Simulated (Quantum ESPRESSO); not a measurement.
# CrSe2: parallel and opposed starts, part 3 of 3

Aim: find out which collinear order of CrSe2 costs least.

Quantum ESPRESSO 7.5; PBE with U = 3.5 eV on Cr d (ortho-atomic projectors); plane waves with GBRV 1.5 PBE potentials, no spin-orbit coupling.

So far, largest spin moment in the atom's sphere (μB): step 2 (run 1 (ferro +)) 2.99; step 3 (run 2, typed as antiferro q=(0,1/2,1/2) +−) 2.93; step 4 (start 3: antiferro q=(0,0,1/2) +−) 3.02.

### 5. Run 4, typed as antiferro q=(0,1/2,0) +−

This order needs a doubled cell of 6 atoms.

pw.in reads:

```
&CONTROL
  calculation = 'scf'
  prefix = 'pwscf'
  outdir = './tmp'
  pseudo_dir = './pseudo'
  disk_io = 'nowf'
  tprnfor = .true.
  tstress = .true.
/
&SYSTEM
  ibrav = 0
  nat = 6
  ntyp = 3
  ecutwfc = 40
  ecutrho = 280
  nbnd = 33
  occupations = 'smearing'
  smearing = 'fd'
  degauss = 0.00734986
  nspin = 2
  starting_magnetization(1) = 0.2143
  starting_magnetization(2) = -0.2143
  starting_magnetization(3) = 0
/
&ELECTRONS
  conv_thr = 6d-07
  electron_maxstep = 150
  mixing_beta = 0.5
  mixing_ndim = 12
/
ATOMIC_SPECIES
Cr1    51.9961 cr_pbe_v1.5.uspp.F.UPF
Cr2    51.9961 cr_pbe_v1.5.uspp.F.UPF
Se     78.9710 se_pbe_v1.uspp.F.UPF
CELL_PARAMETERS bohr
   6.6670781185    0.0000000000    0.0000000000
  -6.6670781185   11.5477180391    0.0000000000
   0.0000000000    0.0000000000   10.9094396808
ATOMIC_POSITIONS crystal
Cr1     0.0000000000    0.0000000000    0.0000000000
Cr2     0.0000000000    0.5000000000    0.0000000000
Se      0.6666666700    0.1666666650    0.7528510100
Se      0.6666666700    0.6666666650    0.7528510100
Se      0.3333333300    0.3333333350    0.2471489900
Se      0.3333333300    0.8333333350    0.2471489900
K_POINTS automatic
8 4 4 0 0 0
HUBBARD {ortho-atomic}
U Cr1-3d 3.5000
U Cr2-3d 3.5000
```

Started as:

```console
$ OMP_NUM_THREADS=1 mpirun -n 2 pw.x -nk 2 -in pw.in > pw.out
```

What it wrote:

```text
     [... lines left out ...]
Program PWSCF v.7.5 starts
     [... lines left out ...]
     number of atoms/cell      =            6
     [... lines left out ...]
     number of electrons       =        52.00
     number of Kohn-Sham states=           33
     kinetic-energy cutoff     =      40.0000  Ry
     charge density cutoff     =     280.0000  Ry
     scf convergence threshold =      6.0E-07
     [... lines left out ...]
      4 Sym. Ops., with inversion, found
     [... lines left out ...]
     number of k points=    46  Fermi-Dirac smearing, width (Ry)=  0.0073
     [... lines left out ...]
     iteration # 11     ecut=    40.00 Ry     beta= 0.50
     [... lines left out ...]
     Magnetic moment per site  (integrated on atomic sphere of radius R)
     atom   1 (R=0.291)  charge= 12.1037  magn=  2.9320
     atom   2 (R=0.291)  charge= 12.1035  magn= -2.9325
     atom   3 (R=0.291)  charge=  3.6860  magn= -0.0543
     atom   4 (R=0.291)  charge=  3.6860  magn=  0.0545
     atom   5 (R=0.291)  charge=  3.6860  magn=  0.0545
     atom   6 (R=0.291)  charge=  3.6860  magn= -0.0543
     [... lines left out ...]
     Tr[ns(  1)] (up, down, total) =   3.89404  0.60978  4.50382
     [... lines left out ...]
     Tr[ns(  2)] (up, down, total) =   0.60943  3.89430  4.50372
     [... lines left out ...]
     the Fermi energy is     7.5588 ev
!    total energy              =    -525.25704344 Ry
     estimated scf accuracy    <       0.00000041 Ry
     smearing contrib. (-TS)   =      -0.00776853 Ry
     [... lines left out ...]
     total magnetization       =     0.00 Bohr mag/cell
     absolute magnetization    =     7.19 Bohr mag/cell
     convergence has been achieved in  11 iterations
     [... lines left out ...]
     Total force =     0.053653     Total SCF correction =     0.000434
     [... lines left out ...]
          total   stress  (Ry/bohr**3)                   (kbar)     P=       51.40
     [... lines left out ...]
```

It took 2.9 min on 2 MPI ranks of Arm Neoverse V2, shared host; peak memory 0.62 GiB.

Numbers from this step:

```
smearing term TS       : 0.1057 eV
pressure               : 5.141 GPa
magnetization          : 0 μB
absolute magnetization : 7.192 μB
final state            : antiferromagnetic
largest moment         : 2.933 μB
```

### 6. Run 5, typed as no spin polarisation

pw.in reads:

```
&CONTROL
  calculation = 'scf'
  prefix = 'pwscf'
  outdir = './tmp'
  pseudo_dir = './pseudo'
  disk_io = 'nowf'
  tprnfor = .true.
  tstress = .true.
/
&SYSTEM
  ibrav = 0
  nat = 3
  ntyp = 2
  ecutwfc = 40
  ecutrho = 280
  nbnd = 17
  occupations = 'smearing'
  smearing = 'fd'
  degauss = 0.00734986
/
&ELECTRONS
  conv_thr = 3d-07
  electron_maxstep = 150
  mixing_beta = 0.5
  mixing_ndim = 12
/
ATOMIC_SPECIES
Cr     51.9961 cr_pbe_v1.5.uspp.F.UPF
Se     78.9710 se_pbe_v1.uspp.F.UPF
CELL_PARAMETERS bohr
   6.6670781185    0.0000000000    0.0000000000
  -3.3335390592    5.7738590195    0.0000000000
   0.0000000000    0.0000000000   10.9094396808
ATOMIC_POSITIONS crystal
Cr      0.0000000000    0.0000000000    0.0000000000
Se      0.6666666700    0.3333333300    0.7528510100
Se      0.3333333300    0.6666666700    0.2471489900
K_POINTS automatic
8 8 4 0 0 0
HUBBARD {ortho-atomic}
U Cr-3d 3.5000
```

What it wrote:

```text
     [... lines left out ...]
Program PWSCF v.7.5 starts
     [... lines left out ...]
     number of atoms/cell      =            3
     [... lines left out ...]
     number of electrons       =        26.00
     number of Kohn-Sham states=           17
     kinetic-energy cutoff     =      40.0000  Ry
     charge density cutoff     =     280.0000  Ry
     scf convergence threshold =      3.0E-07
     [... lines left out ...]
     12 Sym. Ops., with inversion, found
     [... lines left out ...]
     number of k points=    35  Fermi-Dirac smearing, width (Ry)=  0.0073
     [... lines left out ...]
     iteration # 13     ecut=    40.00 Ry     beta= 0.50
     [... lines left out ...]
     Tr[ns(  1)] =   4.61835
     [... lines left out ...]
     the Fermi energy is     8.0907 ev
!    total energy              =    -262.43620187 Ry
     estimated scf accuracy    <       0.00000006 Ry
     smearing contrib. (-TS)   =      -0.00837775 Ry
     [... lines left out ...]
     convergence has been achieved in  13 iterations
     [... lines left out ...]
     Total force =     0.003740     Total SCF correction =     0.000317
     [... lines left out ...]
          total   stress  (Ry/bohr**3)                   (kbar)     P=      -47.08
     [... lines left out ...]
```

Run time: 18 s. Hardware: 2 MPI ranks; peak memory 0.16 GiB.

This step gave:

```yaml
smearing_term_ts: 0.1140 eV
pressure: -4.708 GPa
final_state: non-magnetic (no spin polarisation)
```

### 7. Ranking

An order is kept where moments of 0.15 μB or more survive with the typed signs; meshes match where a doubled cell samples the same k points as the first cell.

Orders:

| start | final state | typed order kept | energy over the lowest (meV a seeded atom) | largest site moment (μB) | net moment (μB a cell of the first run) | mesh matched | CPU time (s) |
| --- | --- | --- | --- | --- | --- | --- | --- |
| ferro + | ferromagnetic | yes | 0 | 2.992 | 2.573 | yes | 60.15 |
| antiferro q=(0,1/2,1/2) +- | antiferromagnetic | yes | 87.44 | 2.927 | 0 | no | 561.1 |
| antiferro q=(0,0,1/2) +- | antiferromagnetic | yes | 0.5945 | 3.023 | 0 | yes | 179.9 |
| antiferro q=(0,1/2,0) +- | antiferromagnetic | yes | 82.95 | 2.933 | 0 | yes | 342 |
| no spin polarisation | non-magnetic | - | 2700 | 0 | 0 | yes | 36.56 |

### 8. Occupations of the corrected shells in the lowest state

Occupations of the Hubbard shells:

| block | type | shell | spin | electrons | occupation numbers |
| --- | --- | --- | --- | --- | --- |
| 1 | Cr | 3d | up | 3.93 | 0.538 0.538 0.950 0.950 0.954 |
| 1 | Cr | 3d | down | 0.58 | 0.043 0.045 0.045 0.223 0.223 |

### 9. What came out

```yaml
lowest_state_found: ferromagnetic (from ferro +)
largest_site_moment: 2.99 μB
next_state_with_moments: antiferromagnetic, 0.595 meV a seeded atom higher
state_without_moments_under_the_same_u: 2700 meV a seeded atom higher
```

What this shows: The two lowest states lie so close that the mesh, the smearing, the functional or spin–orbit coupling could swap them. Under a U the spinless run pays the Hubbard penalty of a partly filled shell, so its energy overstates what forming the moments gains. The k meshes of the cells are not all equivalent, which blurs small differences. This is the lowest of 5 collinear or spinless starts, no proof of the ground state. Energies are free energies at an electronic temperature of 1160 K, which lowers moments and differences where the moments are itinerant. In another run degenerate orbitals of a corrected shell are partly filled, so under the U its energy may be too high.

[Logs and program files are shortened in this print: banners, set-up blocks, solver, clock and traceback lines can be left out without a mark of their own.]

[Logs are printed without paths, hosts, clocks, repeated set-up lines and the standing remarks that a program may print on its own settings, such as how far it seeks lower states.]

[Hosts, paths, dates, database ids (printed as entryN), source tags and the programs' standing remarks are cut or masked in the printed files.]

[Where a cell is said to come from a database of computed structures, the database is the Materials Project.]
